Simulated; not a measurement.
# Charge state −2 of V_Al in AlN (P6_3mc), part 2 of 2

How does the lattice of AlN (P6_3mc) respond to V_Al at charge −2, and which states lie at the filling edge? The model is a cell of 72 host atoms with 1 Al taken out.

Plane-wave PAW DFT, r2SCAN; relaxation and single points of a defect supercell at fixed charge in a uniform background.

So far: The starting structure; Relaxing the atoms, r2SCAN.

### 2. Relaxing the atoms, r2SCAN (continued)

Level of this step: plane-wave PAW DFT, r2SCAN; relaxation of all atoms of a defect supercell at fixed charge in a uniform background; PAW set soft_1.

Step by step:

```csv
step,energy less that of the first step (eV),largest force component (eV/Å)
1,0.0000,2.9102
2,-2.2297,1.5726
3,-3.0496,0.3861
4,-3.0811,0.2948
5,-3.0944,0.2695
6,-3.1084,0.1596
7,-3.1156,0.0243
8,-3.1160,0.0125
```

The atoms that moved most (Å, from the sites as typed, ahead of the random displacement, the mean shift of all atoms taken out):

```csv
atom,dx,dy,dz,length
N39,0.013,-0.007,0.262,0.262
N34,0.170,-0.098,-0.081,0.213
N11,-0.143,-0.083,-0.068,0.179
N42,0.000,0.166,-0.067,0.179
Al37,-0.004,0.002,-0.102,0.102
N35,-0.001,0.001,-0.060,0.060
N38,0.038,-0.022,0.026,0.051
N15,-0.040,-0.019,0.009,0.045
```

The largest force component ends at 0.0125 eV/Å, within the tolerance of 0.02 eV/Å. The energy fell by 3.12 eV, counted from the randomly displaced start.

The atoms nearest to the centre after the run:

```csv
atom,distance (Å)
N11,2.065
N42,2.070
N34,2.095
N39,2.163
Al13,3.033
Al9,3.034
Al44,3.037
Al40,3.037
Al36,3.057
Al10,3.066
Al41,3.069
Al2,3.073
Al33,3.074
Al65,3.079
Al26,3.094
Al57,3.096
```

### 3. Single point

Defect states can disperse in a cell of this size, so the energy is taken again at a 2×2×2 shifted mesh, on the relaxed structure. This run also reports how far each state near the gap is spread, and the spin density at the nuclei.

The sampling is now a 2×2×2 shifted mesh.

The input, qm2_M1.point/input.yaml:

```yaml
crystal:
  checkpoint: "../qm2_M1.relax.run"
  host: checkpoint
total_charge: -2
basis:
  ecutwfc: 500
  xc_grid: 2
hamiltonian:
  xc: r2scan
  pseudopotentials: { kind: paw, paw: { folder: soft_1 } }
kpoints:
  mp_grid: { grid: [2, 2, 2], shift: [0.5, 0.5, 0.5] }
magnetization:
  spin_polarized: true
  initial_magnetization: 1
  spin_locking: { lock_magnetization: hard }
scf:
  occupations: { method: fermi_dirac, width: 0.01 }
  max_iter: 100
output:
  forces: true
  eigenvalues: true
  charged_corrections:
    epsilon: [4.49, 4.49, 4.72]
    static_epsilon: [8.15, 8.15, 9.65]
    defect_position: [0.444444, 0.555556, 0.499602]
  eigenstates: { localisation: true }
  populations: true
  efg: {}
checkpoint:
  read: "../qm2_M1.relax.run"
  write: "../qm2_M1.point.run"
  compress: false
  write_wavefunctions: false
  write_every: 100000
```

Run with:

```sh
$ dft run input.yaml --threads 4 --pin off --max-ram 15073MiB --backend cpu --events-out ev --progress --plain --runs-dir out
```

Numbers of over 12 decimals in the logs are rounded to 6 here.

What it wrote:

```text
[...]
crystal.checkpoint: the structure is that of <dir>, a `relax` run, at its step 8: its result, under r2scan at a charge of -2 e; 71 atoms read, 0 with a starting moment; crystal.structure_sha256 for this input is
[...]
Crystal: 71 atoms, lattice volume = 748.907 Å³
Basis set: ecut = 500 eV, 18913 PW (Γ), exchange–correlation on 144×144×150 points (8 copies of the dense FFT grid, shifted against one another)
Bands: 215, of which v1, the nominal top of the filled ones, is band 144 counted from 1 (143 counted from 0)
Symmetry: 1 space group operations
[...]
k-points: 4 of 8 (time reversal used)
[...]
Stability of the state it starts from, as read at its close in the collinear treatment: not read, because the mixer in use, unlike msr1, does not test its closes by its own steps (another_mixer); its run was given moments
Starting moments: Σ|m| = 1 μB on 71 of 71 sites; this step starts from the density that it was given
[...]
SCF iter  23: F=-32859.739735 eV  HF=-32859.739735 eV  |F-HF|=1.28e-8  |Δ(HF+E_count)|=   1.59e-9  Δρ=9.60e-7 (↑5.85e-7 ↓9.60e-7)  dr2=2.06e-8  dr2_τ=1.62e-10  dr2_m=1.02e-9  M=1.000 μB ∫|m|=1.135 μB  ethr=1.25e-11  ⟨swp⟩=3.0  Hψ=3182  notcnv=0
SCF 1 converged in 23 iterations: F = -32859.739735 eV  dr2 = 2.06e-8
[...]
this state was not tested for a lower state beside it, because the mixer in use, unlike msr1, does not test its closes by its own steps (another_mixer; see scf.mixing.algorithm and scf.lower_state_search)
SCF converged after 23 iterations
Magnetization: 1.0000 μB (144.0000 up, 143.0000 down)
Absolute magnetization: 1.1370 μB (∫|ρ↑−ρ↓|, with the PAW one-centre terms)
[...]
Per-site moments (μB) at R_I (Å): [(-1.7109441584876035e-5, 0.774543), (-0.000104637, 0.743059), (0.000348452, 0.775746), [... 68 left out ...]
Free energy (F): -32859.739735 eV
[...]
Internal energy: -32859.735590 eV  (E = F + TS)
E sigma→0 (E₀):  -32859.737662 eV
Entropy (-TS):   -0.004145 eV (-0.058 meV/atom)
Fermi energy:    8.103912 (↑ 9.969627, ↓ 8.103912) eV
[...]
--- Forces (eV/Å), atoms counted from 1 ---
  atom   1  Al     0.03226130    -0.01461969    -0.02053886
  atom   2  Al    -0.00581508     0.00360759    -0.01662338
  [... 6 atoms left out ...]
  atom   9  Al     0.01736825    -0.02073048    -0.01717461
  atom  10  Al    -0.05656739    -0.00511630    -0.04115536
  atom  11  N     -0.02162697    -0.02109830     0.00297686
  [... 1 atom left out ...]
  atom  13  Al    -0.01478353    -0.03482677    -0.02063162
  [... 20 atoms left out ...]
  atom  34  N      0.07209382    -0.03966120     0.02546367
  [... 1 atom left out ...]
  atom  36  Al     0.08114419    -0.04819225    -0.02787114
  [... 2 atoms left out ...]
  atom  39  N     -0.04914412     0.02736087     0.04997979
  atom  40  Al     0.02902257    -0.00584827    -0.01766346
  [... 1 atom left out ...]
  atom  42  N      0.00565918     0.02880557     0.00503452
  [... 1 atom left out ...]
  atom  44  Al     0.02183069     0.03172136    -0.01904434
  [... 27 atoms left out ...]
  max |Σ_I F_I| component: 8.90e-3 eV/Å
--- PAW observables at the nuclei: V_zz in 10²¹ V/m², potentials from the cell's mean, atoms counted from 1 ---
  [... 16 lines on atoms farther from the defect left out ...]
  atom   9  Al V_zz =    -2.218750   η = 0.2404   by run symmetry: allowed
            electrostatic potential = -1230.851165 V   contact ρ = 10108.295997 e/Å³   contact ρ_s (e/Å³): all electrons -0.032604, valence -0.031818
  atom  10  Al V_zz =    -2.605465   η = 0.1569   by run symmetry: allowed
[...]
atom  11  N  V_zz =    -0.691522   η = 0.6212   by run symmetry: allowed
[...]
atom  13  Al V_zz =    -2.726590   η = 0.4508   by run symmetry: allowed
[...]
atom  34  N  V_zz =    +6.668601   η = 0.0853   by run symmetry: allowed
[...]
atom  36  Al V_zz =    -2.759173   η = 0.2620   by run symmetry: allowed
[...]
atom  39  N  V_zz =    -1.027616   η = 0.1235   by run symmetry: allowed
[...]
atom  40  Al V_zz =    -2.221001   η = 0.2392   by run symmetry: allowed
[...]
atom  42  N  V_zz =    -0.687519   η = 0.5913   by run symmetry: allowed
[...]
atom  44  Al V_zz =    -2.729455   η = 0.4523   by run symmetry: allowed
[...]
F Makov-Payne    = n/a  (the rows are of the electrons' constant alone; dft place-levels tells what screens the charge)
[...]
--- Band table (eV; the first three rows and the last of 8) ---
[...]
[... further k-points left out ...]
--- Löwdin populations: 71 sites ---
  site symbol       q [e]    m [muB]
     0     Al      1.8819    -0.0001
     1     Al      1.8828    -0.0040
  [... 6 atoms left out ...]
     8     Al      1.8864    -0.0038
     9     Al      1.8844    -0.0049
    10      N      6.0600     0.1425
  [... 1 atom left out ...]
    12     Al      1.8753    -0.0009
  [... 20 atoms left out ...]
    33      N      5.8586     0.6163
  [... 1 atom left out ...]
    35     Al      1.8793    -0.0031
  [... 2 atoms left out ...]
    38      N      6.1014     0.0363
    39     Al      1.8863    -0.0038
  [... 1 atom left out ...]
    41      N      6.0608     0.1405
  [... 1 atom left out ...]
    43     Al      1.8753    -0.0009
  [... 27 atoms left out ...]
  spilling = 0.008753 (of n_electrons = 287.000000)
```

Run time: 3.8 min. Hardware: 4 threads of Arm Neoverse V2, shared host; peak memory 4.5 GiB.

Under r2SCAN at a 2×2×2 shifted mesh the largest force component on this structure is 0.08 eV/Å.

States next to the filling edge at the first k-point, on the run's own zero (eigenstates.tsv). The participation number counts the atoms that a state is spread over, of 71; bands count from 0.

```csv
spin,band,energy (eV),occupation,participation,largest share on,share
down,137,6.324,1.00,26.7,N42,0.13
down,138,6.372,1.00,19.8,N42,0.13
down,139,6.432,1.00,21.0,N11,0.15
down,140,7.018,1.00,9.6,N39,0.21
down,141,7.586,1.00,5.3,N11,0.31
down,142,7.870,1.00,5.5,N39,0.35
down,143,8.193,0.00,3.6,N34,0.50
down,144,12.599,0.00,63.3,Al22,0.03
down,145,12.672,0.00,63.1,Al45,0.03
down,146,12.787,0.00,63.5,N62,0.02
down,147,12.842,0.00,60.5,Al22,0.03
up,138,6.323,1.00,27.0,N11,0.12
up,139,6.374,1.00,21.2,N42,0.16
up,140,6.407,1.00,19.7,N11,0.16
up,141,7.090,1.00,7.9,N42,0.21
up,142,7.361,1.00,4.3,N11,0.35
up,143,7.677,1.00,4.4,N39,0.44
up,144,12.594,0.00,63.3,Al22,0.03
up,145,12.666,0.00,63.1,Al45,0.03
up,146,12.775,0.00,63.8,N62,0.03
up,147,12.836,0.00,60.6,Al22,0.03
up,148,12.926,0.00,60.0,Al53,0.03
```

Löwdin populations of the atoms near the centre, and their excess over far atoms of the same element, which can also hold differences between inequivalent host sites (the log counts sites from 0):

```csv
atom,distance from the centre (Å),electrons,excess
N11,2.07,6.060,-0.021
N42,2.07,6.061,-0.020
N34,2.10,5.859,-0.222
N39,2.16,6.101,0.020
Al13,3.03,1.875,-0.004
Al9,3.03,1.886,0.007
Al44,3.04,1.875,-0.004
Al40,3.04,1.886,0.007
```

The largest moments in the atoms' spheres: N34 0.41, N11 0.09, N42 0.09, N58 0.04, N27 0.04, N39 0.02 μB.

Contact couplings A = (2/3) μ0 ge μB gN μN ρs / (2S h), for each element's most abundant magnetic isotope:

```csv
atom,isotope,distance from the centre (Å),contact spin density (e/Å³),A (MHz)
N34,14N,2.10,0.673,32.2
Al57,27Al,3.10,-0.150,-25.8
Al26,27Al,3.09,-0.149,-25.8
Al33,27Al,3.07,-0.122,-21.1
N11,14N,2.07,0.150,7.2
N42,14N,2.07,0.147,7.0
Al2,27Al,3.07,-0.0331,-5.7
Al65,27Al,3.08,-0.0326,-5.6
Al9,27Al,3.03,-0.0326,-5.6
Al10,27Al,3.07,-0.0324,-5.6
```

From the caveats of place-levels on the r2SCAN run of this state at a 2×2×2 shifted mesh, each cut to its opening words:

- charge −2 (1 μB): it parts from the run at its places by a charge that spreads by about 1.5 Å along one vector (1.4 Å or more is wide), by its potential at epsilon [4.49, 4.49, [...]
- charge −2 (1 μB): flagged: stability check not made

### 4. Outcome

```
charge                                                                 : −2
total moment                                                           : 1.00 μB, locked in the input
energy gained in the first finished relaxation of this state as set up : 3.12 eV, from the randomly displaced start
largest displacement from the ideal sites                              : 0.26 Å
atoms nearest to the centre                                            : N 2.07, N 2.07, N 2.10, N 2.16, Al 3.03, Al 3.03, Al 3.04, Al 3.04, Al 3.06, Al 3.07, Al 3.07, Al 3.07, Al 3.07, Al 3.08 Å
correction by place-levels, image charge and alignment (r2SCAN)        : 1.53 eV
states at the filling edge                                             : filled in part
largest moment in an atom's sphere                                     : 0.41 μB on N34
```

**Reading.** At charge −2 the cell relaxes by 3.12 eV from its start (a figure that depends in part on that start) in its first finished relaxation; after the last one (r2SCAN) atoms stand up to 0.26 Å from the ideal sites. place-levels (r2SCAN) holds charge −2 at 1 μB, and puts (−1/−2) at 2.04 eV and (−2/−3) at 2.65 eV above the valence top, with a gap of 4.88 eV. The energy fell by 3.116 eV from the randomly displaced start; against the sites as typed, N39 ends farthest off, by 0.26 Å, once the mean shift is taken out. Against a neutral run at the same places, place-levels reads the difference in charge as wide (1.53 Å where it is widest against the cell, wide from 1.40 Å); the carrier so read can be that of either run. Under r2SCAN at a 2×2×2 shifted mesh, some levels at the filling edge are filled in part, under a smearing of 0.01 eV. Keep in mind: r2SCAN makes the gap too small and tends to spread out bound carriers.

[Logs are printed without paths, hosts, clocks, repeated set-up lines and the standing remarks that a program may print on its own settings, such as how far it seeks lower states.]

[Hosts, paths, dates, database ids (printed as entryN), source tags and the programs' standing remarks are cut or masked in the printed files.]

[A defect's name tells the site on which it was built; relaxed atoms can leave that site.]

[For some hosts the program warned that the k-mesh of the response run may be too coarse for force constants and the static dielectric constant; such warnings are not shown here.]
